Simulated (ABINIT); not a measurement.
Two runs on Ag3SI (R3).

```cif
data_structure
_symmetry_space_group_name_H-M 'P 1'
_symmetry_Int_Tables_number 1
_cell_length_a 4.8673
_cell_length_b 4.8673
_cell_length_c 4.8673
_cell_angle_alpha 90.000
_cell_angle_beta 90.000
_cell_angle_gamma 90.000
_cell_volume 115.31
loop_
_atom_site_label
_atom_site_type_symbol
_atom_site_fract_x
_atom_site_fract_y
_atom_site_fract_z
_atom_site_occupancy
Ag1 Ag 0.53000 0.88950 0.01750 1
Ag2 Ag 0.01750 0.53000 0.88950 1
Ag3 Ag 0.88950 0.01750 0.53000 1
S4 S 0.03190 0.03190 0.03190 1
I5 I 0.50000 0.50000 0.50000 1
```

The cell and positions come from the Crystallography Open Database and are kept as given unless a step says otherwise. Spin-orbit coupling is left out unless a run names it.

The first (ABINIT, G0W0 on LDA, norm-conserving files, 2×2×2 mesh, 175 bands, screening to 130.6 eV, Godby-Needs plasmon pole) moved the gap on the mesh from 0.52 eV to 1.17 eV.

What gap does the second give (ABINIT, evGW on LDA, norm-conserving files, 2×2×2 mesh, 175 bands, screening to 130.6 eV, Godby-Needs plasmon pole, carried to self-consistency)?

1.38 eV, that is +0.22 eV from the first. Updating W too weakens the screening and widens the gap further.

The 2×2×2 mesh is coarse for this cell, which bears on the long-range parts of exchange and screening.

In the updated screening the q = 0 part is built from Kohn-Sham bands under a rigid shift, the other q from the quasiparticle levels.

Wall times in the study that this comes from, which may hold more runs than are used here (ABINIT, LDA, Ag3SI, 5 atoms, cutoff 39 Ha), all on 4 MPI ranks of Arm Neoverse V1, shared host:

| run | k-mesh | bands | screening cutoff | frequencies | runs | wall time |
| --- | --- | --- | --- | --- | --- | --- |
| SCF | 4×4×4 | – | – | – | 1 | 86 s |
| states at fixed density | 2×2×2 | 191 | – | – | 1 | 78 s |
| screening | 2×2×2 | 175 | 4.8 Ha | plasmon pole | 1 | 60 s |
| G0W0 self-energy | 2×2×2 | 175 | 4.8 Ha | plasmon pole | 1 | 21 s |
| screening, one cycle | 2×2×2 | 175 | 4.8 Ha | plasmon pole | 6 | 24 to 39 s each |
| evGW self-energy, one cycle | 2×2×2 | 175 | 4.8 Ha | plasmon pole | 3 | 4.5 to 4.6 min each |

Each time is that of one step. Some steps read the files of earlier runs, which need not all be listed here.

[Paths, hosts, dates, memory and timing lines, banners, echoed tables and standing remarks are left out of the program output.]

[Logs are printed without paths, hosts, clocks, repeated set-up lines and the standing remarks that a program may print on its own settings, such as how far it seeks lower states.]

[Runs of the session that timed out or met a known fault of the program may be left out.]

[Hosts, paths, dates, database ids (printed as entryN), source tags and the programs' standing remarks are cut or masked in the printed files.]

[G0W0 gaps are taken among the corrected bands and points alone; a level outside them can change the order at an edge.]

[Where the unnamed code stands beside ABINIT at settings called matched, ABINIT's density can come from a denser mesh and the files from another edition; pairs whose starting gaps differed by over 0.03 eV were left out, so agreement reads better than it is.]
